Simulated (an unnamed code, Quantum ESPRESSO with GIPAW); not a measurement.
# 19F and 9Be NMR of BeF2, calculated, part 2 of 2

Wanted: NMR shieldings and quadrupolar couplings for each site of BeF2.

Quantum ESPRESSO with GIPAW; PBE.

So far. Step 2 (Ground state): It converged in 17 cycles to an estimated accuracy of 1e-11 Ry, on 9 irreducible k-points.

**3. GIPAW: job nmr (continued)**

Level of this step: DFT, PBE, plane-wave PAW (pslibrary 1.0.0 recipes), scalar-relativistic, GIPAW shieldings (Quantum ESPRESSO with GIPAW).

The f-sum rule is met to 0.019 of 42.1 (0.05 %). Converged shieldings require that this miss be small, but a small miss does not prove them. gipaw.x warns that with these symmetry operations the susceptibility and the shape term are unreliable; the other terms are not touched. This build smooths some augmentation functions of the files as it reads them, which, it says, moves results; by how much was not measured here.

From the symmetric part of each tensor, with principal values σ11 ≤ σ22 ≤ σ33: σ_iso is their mean, the span is σ33 − σ11 and the skew 3(σ_iso − σ22)/span. (gipaw.x prints an anisotropy in another convention.)

| site | atom no. | atoms in cell | σ_iso (ppm) | span (ppm) | skew |
| --- | --- | --- | --- | --- | --- |
| F | 1 | 6 | 353.4 | 44.4 | 0.77 |
| Be | 7 | 3 | 98.84 | 1.80 | -0.07 |

The printed totals hold a macroscopic shape term of 6.8 ppm, which is taken off the shieldings here and below (some reference lines add a sphere's term back, as they say). It is the term of a spherical sample, from the valence susceptibility, a rough estimate, since the susceptibility converges slowly and lacks part of the PAW terms, above all in hexagonal and trigonal cells. Differences within the crystal don't depend on it, but shieldings of different compounds can't be compared to better than a few ppm without it.

In this run the largest span is that of F (site symmetry 1), with principal values 336.9, 341.9 and 381.3 ppm.

**4. Electric field gradients**

9Be has a quadrupole moment, which couples to the field gradient and broadens the lines. The gradient is a property of the ground-state density and needs no response; it is taken from a second code that counts the whole PAW charge. C_Q = eQV_zz/h, with Q = 0.05288 barn for 9Be.

This step: DFT, PBE, plane-wave PAW, default files (PAW set soft_2), scalar-relativistic, field gradients (unnamed code), on the same atoms.

File input.yaml:

```yaml
crystal:
  lattice:
    - [4.688, 0.0, 0.0]
    - [-2.344, 4.0599270929, 0.0]
    - [0.0, 0.0, 5.185]
  atoms:
    - { symbol: F, position: [0.589306265, 0.8685683211, 0.1101863874] }
    - { symbol: F, position: [0.1314316789, 0.7207379439, 0.4435197207] }
    - { symbol: F, position: [0.2792620561, 0.410693735, 0.776853054] }
    - { symbol: F, position: [0.8685683211, 0.589306265, 0.8898136126] }
    - { symbol: F, position: [0.7207379439, 0.1314316789, 0.5564802793] }
    - { symbol: F, position: [0.410693735, 0.2792620561, 0.223146946] }
    - { symbol: Be, position: [0.5370811065, 0.5370811065, 0.0] }
    - { symbol: Be, position: [0.0, 0.4629188935, 0.6666666667] }
    - { symbol: Be, position: [0.4629188935, 0.0, 0.3333333333] }
kpoints:
  mp_grid: { grid: [4, 4, 4] }
scf:
  occupations: { method: fixed }
hamiltonian:
  xc: pbe
output:
  forces: false
  stress: false
  efg: { quadrupole_moments_barn: { Be: 0.05288 } }
```

On the command line:

```sh
$ dft run input.yaml --threads 4 --pin off --max-ram 8192MiB --backend cpu --events-out ev --progress --plain --runs-dir out
```

What it wrote:

```text
[... set-up, SCF cycles and energies left out ...]
--- PAW observables at the nuclei: V_zz in 10²¹ V/m², potentials from the cell's mean, atoms counted from 1 ---
  atom   1  F  V_zz =   +10.292924   η = 0.2420   by run symmetry: allowed
  atom   2  F  V_zz =   +10.292924   η = 0.2420   by run symmetry: allowed
  atom   3  F  V_zz =   +10.292924   η = 0.2420   by run symmetry: allowed
  atom   4  F  V_zz =   +10.292924   η = 0.2420   by run symmetry: allowed
  atom   5  F  V_zz =   +10.292924   η = 0.2420   by run symmetry: allowed
  atom   6  F  V_zz =   +10.292924   η = 0.2420   by run symmetry: allowed
  atom   7  Be V_zz =    +0.037299   η = 0.6042   by run symmetry: allowed   C_q = +0.0477 MHz
  atom   8  Be V_zz =    +0.037299   η = 0.6042   by run symmetry: allowed   C_q = +0.0477 MHz
  atom   9  Be V_zz =    +0.037299   η = 0.6042   by run symmetry: allowed   C_q = +0.0477 MHz
[the lines on potentials at the nuclei are left out]
```

Elapsed: 0.88 s, on 4 threads of Arm Neoverse V2, shared host; peak memory 0.31 GiB.

gipaw.x (job efg) gives them too; on PAW files it lacks the augmentation charge of neighbouring atoms. V_zz in 10²¹ V/m²:

| site | unnamed code | gipaw.x | η_Q, first | η_Q, second |
| --- | --- | --- | --- | --- |
| F | 10.293 | 10.461 | 0.24 | 0.25 |
| Be | 0.037 | 0.015 | 0.60 | 0.64 |

Gradients over 0.05 agree within 2 %.

Among nuclei of half-integer spin the second-order effect is largest for 9Be on Be (spin 3/2, C_Q 0.05 MHz): at 9.4 T it moves the centre of gravity of the MAS line by -0.020 ppm from δ_iso, and by a quarter of that at twice the field, by δ_Q = −(3/40)(C_Q/ν0)²(1 + η²/3)[I(I+1) − 3/4]/[I²(2I−1)²] × 10⁶ ppm with ν0 = 56.2 MHz.

**5. NMR parameters by site**

A shielding is counted from the bare nucleus and a shift from a reference compound, with the opposite sign. A fitted line does better than one reference, as its slope takes up part of the functional's error.

Shifts follow from reference lines fitted to measured solids with this functional and these files. 19F: δ = (115.5 − σ) / 1.179, zero at CFCl3, fitted to 7 measured values, from BaF2, CdF2, KF, LiF, MgF2, NaF and ZnF2, with a scatter of 6.5 ppm r.m.s. (CaF2 fall off this line, as semilocal functionals put their cations' empty d or f shells too low, and are left out), on σ without the shape term. Kinds of site that fitted badly were split off after the misses were seen, so the scatter is that of the points kept.

Covalently bonded atoms count as neighbours within 1.18 times the sum of their radii. Otherwise a cation's neighbours lie within 1.2 times its shortest bond (1.3 for large cations, each anion's radius taken off where they differ), and an anion's are the cations that count it.

| site | atom no. | atoms in cell | surroundings | bonds (Å) | δ_iso (ppm) | C_Q (MHz) | η_Q |
| --- | --- | --- | --- | --- | --- | --- | --- |
| F | 1 | 6 | bound to Be2 | 1.56 to 1.56 | -201.7 | - | - |
| Be | 7 | 3 | BeF4 | 1.56 to 1.56 | - | 0.05 | 0.60 |

Simulated spectrum, 19F MAS at 25 kHz, 9.4 T (376.7 MHz), lines broadened by 2 ppm; rigid lattice, with dipolar and J couplings left out: a single narrow line at -201.7 ppm.

**6. What came out**

| Item | Value |
| --- | --- |
| 19F shift | -201.7 ppm |
| 9Be shielding without shape term | 98.84 ppm |
| 9Be size of C_Q | 0.05 MHz |

**Reading.** 19F has one site (bound to Be2), with isotropic shift -201.7 ppm. No sound run at another cutoff or mesh is at hand, so convergence rests on the f-sum rule and on experience with these files. This build of gipaw.x prints that it is not audited and that its numbers are no references by themselves. It also reports spline_ps as false although the input sets it; why was not traced.

[Banner, clock, file and message-heading lines were taken out of the pw.x and gipaw.x logs.]

[Logs are printed without paths, hosts, clocks, repeated set-up lines and the standing remarks that a program may print on its own settings, such as how far it seeks lower states.]

[Hosts, paths, dates, database ids (printed as entryN), source tags and the programs' standing remarks are cut or masked in the printed files.]

[Where no reference line passes its bar on scatter, no shift is given, so a measured shift of this compound may stand uncompared.]

[This study's Quantum ESPRESSO runs used a patched development version (8.0dev).]
